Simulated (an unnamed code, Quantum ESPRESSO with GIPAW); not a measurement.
## Shieldings and field gradients in SiO2

Aim: the magnetic shielding tensor of every site in SiO2 and the field gradients at its nuclei.

Method: DFT, PBEsol, plane-wave PAW (pslibrary 1.0.0 recipes), scalar-relativistic, GIPAW; a patched development version of the program, in Quantum ESPRESSO with GIPAW 8.0dev (patched build).

## (1) The starting structure

Symmetry: R32, No. 155, trigonal system. Conventional cell: a = 7.951 Å, b = 7.951 Å, c = 7.850 Å, α = 90.00°, β = 90.00°, γ = 120.00°. Nearest to Si lie 4 O at 1.61 to 1.63 Å. Nearest to O lie 2 Si at 1.61 Å. Nearest to O lie 2 Si at 1.63 Å. Farther neighbours and most contacts between anions are not listed.

The cell is a computed entry of the Materials Project; it need not be the form that is stable at ambient conditions.

This structure had its atoms relaxed beforehand (DFT, PBEsol, plane-wave PAW (pslibrary 1.0.0 recipes), Quantum ESPRESSO with GIPAW), starting from the database entry, since shieldings follow bond lengths closely.

## (2) The SCF step

GIPAW is a response on top of the ground state, so the wavefunctions come first. Their errors pass straight into the induced current, hence the tight threshold. No empty states are asked for: the response is solved without them. The mesh has a spacing of 0.41 Å⁻¹ at most. The PAW files were made with ld1.x from the pslibrary 1.0.0 recipes, with GIPAW reconstruction switched on.

File scf.in:

```
&control
  calculation = 'scf'
  prefix = 'x'
  outdir = './tmp/'
  pseudo_dir = './'
/
&system
  ibrav = 0
  nat = 9
  ntyp = 2
  ecutwfc = 55
  ecutrho = 330
  nbnd = 24
/
&electrons
  conv_thr = 1.0d-10
  mixing_beta = 0.7
  electron_maxstep = 100
/
ATOMIC_SPECIES
  Si 28.085 Si.pbesol-n-kjpaw_psl.1.0.0-gipaw.UPF
  O 15.999 O.pbesol-n-kjpaw_psl.1.0.0-gipaw.UPF
CELL_PARAMETERS angstrom
  3.97557210 2.29529762 2.61654258
  -3.97557210 2.29529762 2.61654258
  0.00000000 -4.59059524 2.61654258
ATOMIC_POSITIONS crystal
  Si 0.28439957 0.50000000 0.71560043
  Si 0.50000000 0.71560043 0.28439957
  Si 0.71560043 0.28439957 0.50000000
  O 0.33135278 0.66864721 -0.00000000
  O 0.66864721 0.00000000 0.33135278
  O -0.00000000 0.33135278 0.66864721
  O 0.69227268 0.50000000 0.30772732
  O 0.50000000 0.30772732 0.69227268
  O 0.30772732 0.69227268 0.50000000
K_POINTS automatic
  3 3 3 0 0 0
```

Launch:

```
mpirun -np 4 pw.x -nk 4 -in scf.in > scf.out
```

The log of the run:

```text
using ibrav=0 with symmetry is DISCOURAGED, use correct ibrav instead

     bravais-lattice index     =            0
     lattice parameter (alat)  =       9.9852  a.u.
     unit-cell volume          =     966.7503 (a.u.)^3
     number of atoms/cell      =            9
     number of atomic types    =            2
     number of electrons       =        48.00
     number of Kohn-Sham states=           24
     kinetic-energy cutoff     =      55.0000  Ry
     charge density cutoff     =     330.0000  Ry
     scf convergence threshold =      1.0E-10
     mixing beta               =       0.7000
     number of iterations used =            8  plain     mixing
     Exchange-correlation= SLA-PW-PSX-PSC
                           (   1   4  10   8   0   0   0)
[...]
Si                4.00    28.08500     Si( 1.00)
     O                 6.00    15.99900     O ( 1.00)

      6 Sym. Ops. (no inversion) found
[...]
number of k points=     6
[...]
Dense  grid:    97787 G-vectors     FFT dimensions: (  60,  60,  60)

     Smooth grid:    53255 G-vectors     FFT dimensions: (  48,  48,  48)

     Check: negative core charge=   -0.000003

     Initial potential from superposition of free atoms

     starting charge      47.9984, renormalised to      48.0000
     Starting wfcs are   36 randomized atomic wfcs

     Self-consistent Calculation

     iteration #  1     ecut=    55.00 Ry     beta= 0.70
     Davidson diagonalization with overlap
     ethr =  1.00E-02,  avg # of iterations =  2.0

     total energy              =    -382.76229798 Ry
     estimated scf accuracy    <       2.90165880 Ry

     iteration #  2     ecut=    55.00 Ry     beta= 0.70
     Davidson diagonalization with overlap
     ethr =  6.05E-03,  avg # of iterations =  6.3

     total energy              =    -384.60686444 Ry
     estimated scf accuracy    <       1.25182552 Ry

     iteration #  3     ecut=    55.00 Ry     beta= 0.70
     Davidson diagonalization with overlap
     ethr =  2.61E-03,  avg # of iterations =  2.7

     total energy              =    -384.54485552 Ry
     estimated scf accuracy    <       0.37774359 Ry

[...]
total energy              =    -384.87547480 Ry
[...]
iteration # 23     ecut=    55.00 Ry     beta= 0.70
     Davidson diagonalization with overlap
     ethr =  1.48E-11,  avg # of iterations =  1.7

     total energy              =    -384.87547480 Ry
     estimated scf accuracy    <          5.6E-09 Ry

     iteration # 24     ecut=    55.00 Ry     beta= 0.70
     Davidson diagonalization with overlap
     ethr =  1.16E-11,  avg # of iterations =  4.3

     End of self-consistent calculation
     [one-electron energies left out]

!    total energy              =    -384.87547480 Ry
     total all-electron energy =     -2638.195707 Ry
     estimated scf accuracy    <          8.8E-11 Ry

     The total energy is the sum of the following terms:
     one-electron contribution =    -164.81730255 Ry
     hartree contribution      =     105.71519420 Ry
     xc contribution           =     -63.57573299 Ry
     ewald contribution        =    -103.50948780 Ry
     one-center paw contrib.   =    -158.68814566 Ry

     convergence has been achieved in  24 iterations
[...]
JOB DONE.
```

It took 33 s on 4 MPI ranks of Arm Neoverse V2, shared host; peak memory 0.78 GiB; 2.2 min of CPU time.

It converged in 24 cycles to an estimated accuracy of 9e-11 Ry, on 6 irreducible k-points.

## (3) Shieldings

A uniform field breaks periodicity, so gipaw.x applies it as a wave of small q and takes the limit. It solves for the first-order states, builds the induced current and gets the field at each nucleus by Biot–Savart; the PAW spheres add what the smooth waves miss near the nuclei. pawproj makes the reconstruction use the PAW data sets' own projectors.

File nmr.in:

```
&inputgipaw
  job = 'nmr'
  prefix = 'x'
  tmp_dir = './tmp/'
  restart_mode = 'from_scratch'
  verbosity = 'low'
  q_gipaw = 0.01
  spline_ps = .true.
  conv_threshold = 1.0d-11
  use_nmr_macroscopic_shape = .false.
  pawproj(1) = .true.
  pawproj(2) = .true.
/
```

Launch:

```
mpirun -np 4 gipaw.x -in nmr.in > nmr.out
```

The log of the run:

```text
[banner, memory and clock lines left out]
[a note of our patched build left out]

     Parallelizing q-star over 1 images

     IMPORTANT: XC functional enforced from input :
     Exchange-correlation= PBESOL
                           (   1   4  10   8   0   0   0)
     Any further DFT definition will be discarded
     Please, verify this is what you really want

     Check: negative core charge=   -0.000003
[...]
WARNING: some symmetry operations do not permute x, y and z, so the susceptibility and the shape term are
     wrong: all shieldings move alike (in wurtzite BN nosym gave 13 and 6 ppm more at 3 and 6 points an axis).
     Run pw.x with nosym, and raise the mesh until the susceptibility stays

     alpha_pv=     38.5928 eV

     spline_ps is .false., expect some extrapolation errors

     q-space interpolation up to    66.00 Rydberg

     GIPAW job: nmr
     NMR macroscopic correction: no
[...]
Computing the magnetic susceptibility     isolve=0    ethr=  0.1000E-10
     Starting from scratch
     k-point #    1 of     6      pool #  1    cpu time:       0.9
[...]
End of magnetic susceptibility calculation

     f-sum rule (1st term):
           -45.2500         -0.0000          0.0000
             0.0000        -45.2500         -0.0000
             0.0000         -0.0000        -45.2488

     f-sum rule (2nd term):
            -1.0394         -0.0000          0.0000
             0.0000         -1.0394          0.0000
            -0.0000          0.0000         -1.0351

     f-sum rule (should be   -46.2697):
           -46.2895         -0.0000          0.0000
             0.0000        -46.2895         -0.0000
             0.0000         -0.0000        -46.2839

[... susceptibilities left out ...]
     Contributions to the NMR chemical shifts: -------------------------------

     Macroscopic shape contribution in ppm:                    0.00
             0.0000          0.0000          0.0000
             0.0000          0.0000          0.0000
             0.0000          0.0000          0.0000

     Core contribution in ppm:

     Atom  1  Si  pos: ( -0.162216 -0.280966  0.742784)  core sigma:         836.91
     Atom  2  Si  pos: ( -0.162216  0.280966  0.742784)  core sigma:         836.91
     Atom  3  Si  pos: (  0.324431  0.000000  0.742784)  core sigma:         836.91
     Atom  4  O   pos: ( -0.253777  0.434393  0.495189)  core sigma:         270.50
     Atom  5  O   pos: (  0.503083  0.002581  0.495189)  core sigma:         270.50
     Atom  6  O   pos: ( -0.249307 -0.436974  0.495189)  core sigma:         270.50
     Atom  7  O   pos: (  0.144664  0.250565  0.742784)  core sigma:         270.50
     Atom  8  O   pos: (  0.144664 -0.250565  0.742784)  core sigma:         270.50
     Atom  9  O   pos: ( -0.289328  0.000000  0.742784)  core sigma:         270.50

     Bare contribution in ppm:

     Atom  1  Si  pos: ( -0.162216 -0.280966  0.742784)  bare sigma:         -26.15
[...]
Atom  2  Si  pos: ( -0.162216  0.280966  0.742784)  bare sigma:         -26.15
[...]
Atom  3  Si  pos: (  0.324431  0.000000  0.742784)  bare sigma:         -26.15
[...]
Atom  4  O   pos: ( -0.253777  0.434393  0.495189)  bare sigma:          61.66
[...]
Atom  5  O   pos: (  0.503083  0.002581  0.495189)  bare sigma:          61.66
[...]
Atom  6  O   pos: ( -0.249307 -0.436974  0.495189)  bare sigma:          61.66
[...]
Atom  7  O   pos: (  0.144664  0.250565  0.742784)  bare sigma:          57.41
[...]
Atom  8  O   pos: (  0.144664 -0.250565  0.742784)  bare sigma:          57.41
[...]
Atom  9  O   pos: ( -0.289328  0.000000  0.742784)  bare sigma:          57.41
[...]
Diamagnetic contribution in ppm:

     Atom  1  Si  pos: ( -0.162216 -0.280966  0.742784)  dia sigma:           1.88
[...]
Atom  2  Si  pos: ( -0.162216  0.280966  0.742784)  dia sigma:           1.88
[...]
Atom  3  Si  pos: (  0.324431  0.000000  0.742784)  dia sigma:           1.88
[...]
Atom  4  O   pos: ( -0.253777  0.434393  0.495189)  dia sigma:          18.53
[...]
Atom  5  O   pos: (  0.503083  0.002581  0.495189)  dia sigma:          18.53
[...]
Atom  6  O   pos: ( -0.249307 -0.436974  0.495189)  dia sigma:          18.53
[...]
Atom  7  O   pos: (  0.144664  0.250565  0.742784)  dia sigma:          18.30
[...]
Atom  8  O   pos: (  0.144664 -0.250565  0.742784)  dia sigma:          18.30
[...]
Atom  9  O   pos: ( -0.289328  0.000000  0.742784)  dia sigma:          18.30
[...]
Paramagnetic contribution in ppm:

     Atom  1  Si  pos: ( -0.162216 -0.280966  0.742784)  para sigma:        -386.29
[...]
Atom  2  Si  pos: ( -0.162216  0.280966  0.742784)  para sigma:        -386.29
[...]
Atom  3  Si  pos: (  0.324431  0.000000  0.742784)  para sigma:        -386.29
[...]
Atom  4  O   pos: ( -0.253777  0.434393  0.495189)  para sigma:          66.24
[...]
Atom  5  O   pos: (  0.503083  0.002581  0.495189)  para sigma:          66.24
[...]
Atom  6  O   pos: ( -0.249307 -0.436974  0.495189)  para sigma:          66.24
[...]
Atom  7  O   pos: (  0.144664  0.250565  0.742784)  para sigma:          57.60
[...]
Atom  8  O   pos: (  0.144664 -0.250565  0.742784)  para sigma:          57.60
[...]
Atom  9  O   pos: ( -0.289328  0.000000  0.742784)  para sigma:          57.60
[...]
Paramagnetic US occ-occ contribution in ppm:

     Atom  1  Si  pos: ( -0.162216 -0.280966  0.742784)  para_oo sigma:          -3.44
[...]
Atom  2  Si  pos: ( -0.162216  0.280966  0.742784)  para_oo sigma:          -3.44
[...]
Atom  3  Si  pos: (  0.324431  0.000000  0.742784)  para_oo sigma:          -3.44
[...]
Atom  4  O   pos: ( -0.253777  0.434393  0.495189)  para_oo sigma:          -2.23
[...]
Atom  5  O   pos: (  0.503083  0.002581  0.495189)  para_oo sigma:          -2.23
[...]
Atom  6  O   pos: ( -0.249307 -0.436974  0.495189)  para_oo sigma:          -2.23
[...]
Atom  7  O   pos: (  0.144664  0.250565  0.742784)  para_oo sigma:          -2.09
[...]
Atom  8  O   pos: (  0.144664 -0.250565  0.742784)  para_oo sigma:          -2.09
[...]
Atom  9  O   pos: ( -0.289328  0.000000  0.742784)  para_oo sigma:          -2.09
[...]
Paramagnetic US L_R Q_R contribution in ppm:

     Atom  1  Si  pos: ( -0.162216 -0.280966  0.742784)  para_lq sigma:           1.84
[...]
Atom  2  Si  pos: ( -0.162216  0.280966  0.742784)  para_lq sigma:           1.84
[...]
Atom  3  Si  pos: (  0.324431  0.000000  0.742784)  para_lq sigma:           1.84
[...]
Atom  4  O   pos: ( -0.253777  0.434393  0.495189)  para_lq sigma:        -202.30
[...]
Atom  5  O   pos: (  0.503083  0.002581  0.495189)  para_lq sigma:        -202.30
[...]
Atom  6  O   pos: ( -0.249307 -0.436974  0.495189)  para_lq sigma:        -202.30
[...]
Atom  7  O   pos: (  0.144664  0.250565  0.742784)  para_lq sigma:        -203.83
[...]
Atom  8  O   pos: (  0.144664 -0.250565  0.742784)  para_lq sigma:        -203.83
[...]
Atom  9  O   pos: ( -0.289328  0.000000  0.742784)  para_lq sigma:        -203.83
[...]
Total NMR chemical shifts in ppm: ---------------------------------------
     (adopting the Simpson convention for anisotropy and asymmetry)-----------

     Atom  1  Si  pos: ( -0.162216 -0.280966  0.742784)  Total sigma:         424.75
           414.9111          4.6740          4.7353
             4.6740        420.3082         -2.7339
            -6.9881          4.0346        439.0171

     Si      1    anisotropy:     21.50    eta:    0.7574
[...]
Atom  2  Si  pos: ( -0.162216  0.280966  0.742784)  Total sigma:         424.75
[... its tensor is left out ...]
     Atom  3  Si  pos: (  0.324431  0.000000  0.742784)  Total sigma:         424.75
[... its tensor is left out ...]
     Atom  4  O   pos: ( -0.253777  0.434393  0.495189)  Total sigma:         212.41
           185.8383         -0.0000          0.0000
             0.0000        204.6733        -33.2518
             0.0000        -36.2415        246.7300

     O       4    anisotropy:     80.85    eta:    0.0139
[...]
Atom  5  O   pos: (  0.503083  0.002581  0.495189)  Total sigma:         212.41
[... its tensor is left out ...]
     Atom  6  O   pos: ( -0.249307 -0.436974  0.495189)  Total sigma:         212.41
[... its tensor is left out ...]
     Atom  7  O   pos: (  0.144664  0.250565  0.742784)  Total sigma:         197.89
           216.1434        -20.3917          1.7122
           -20.3917        192.5970         -0.9885
             1.7538         -1.0126        184.9251

     O       7    anisotropy:     45.18    eta:    0.1331
[...]
Atom  8  O   pos: (  0.144664 -0.250565  0.742784)  Total sigma:         197.89
[... its tensor is left out ...]
     Atom  9  O   pos: ( -0.289328  0.000000  0.742784)  Total sigma:         197.89
[... its tensor is left out ...]
```

It took 2 min on 4 MPI ranks; peak memory 0.47 GiB.

The f-sum rule is met to 0.020 of 46.3 (0.04 %). Converged shieldings require that this miss be small, but a small miss does not prove them. gipaw.x warns that with these symmetry operations the susceptibility and the shape term are unreliable; the other terms are not touched.

From the symmetric part of each tensor, with principal values σ11 ≤ σ22 ≤ σ33: σ_iso is their mean, the span is σ33 − σ11 and the skew 3(σ_iso − σ22)/span. (gipaw.x prints an anisotropy in another convention.)

| site | atom no. | atoms in cell | σ_iso (ppm) | span (ppm) | skew |
| --- | --- | --- | --- | --- | --- |
| Si | 1 | 3 | 424.7 | 26.9 | 0.19 |
| O(1) | 4 | 3 | 212.4 | 81.2 | 0.98 |
| O(2) | 7 | 3 | 197.9 | 47.2 | 0.83 |

The macroscopic shape term is switched off. For a spherical sample the valence susceptibility of this run would add about 7 ppm to every site, a rough estimate, since the susceptibility converges slowly and lacks part of the PAW terms, above all in hexagonal and trigonal cells. Differences within the crystal don't depend on it, but shieldings of different compounds can't be compared to better than a few ppm without it.

In this run the largest span is that of O(1) (site symmetry 2), with principal values 185.1, 185.8 and 266.3 ppm.

How the isotropic values are made up (ppm). The core part is that of the free atom's core; bare is the current of the smooth valence states; the last two are what the PAW spheres add to the diamagnetic and the paramagnetic current:

| site | core | bare | reconstruction, dia | reconstruction, para |
| --- | --- | --- | --- | --- |
| Si | 836.9 | -26.1 | 1.9 | -387.9 |
| O(1) | 270.5 | 61.7 | 18.5 | -138.3 |
| O(2) | 270.5 | 57.4 | 18.3 | -148.3 |

(Continued in part 2 of 2.)

[Banner, clock, file and message-heading lines were taken out of the pw.x and gipaw.x logs.]

[Logs are printed without paths, hosts, clocks, repeated set-up lines and the standing remarks that a program may print on its own settings, such as how far it seeks lower states.]

[Hosts, paths, dates, database ids (printed as entryN), source tags and the programs' standing remarks are cut or masked in the printed files.]

[Where no reference line passes its bar on scatter, no shift is given, so a measured shift of this compound may stand uncompared.]
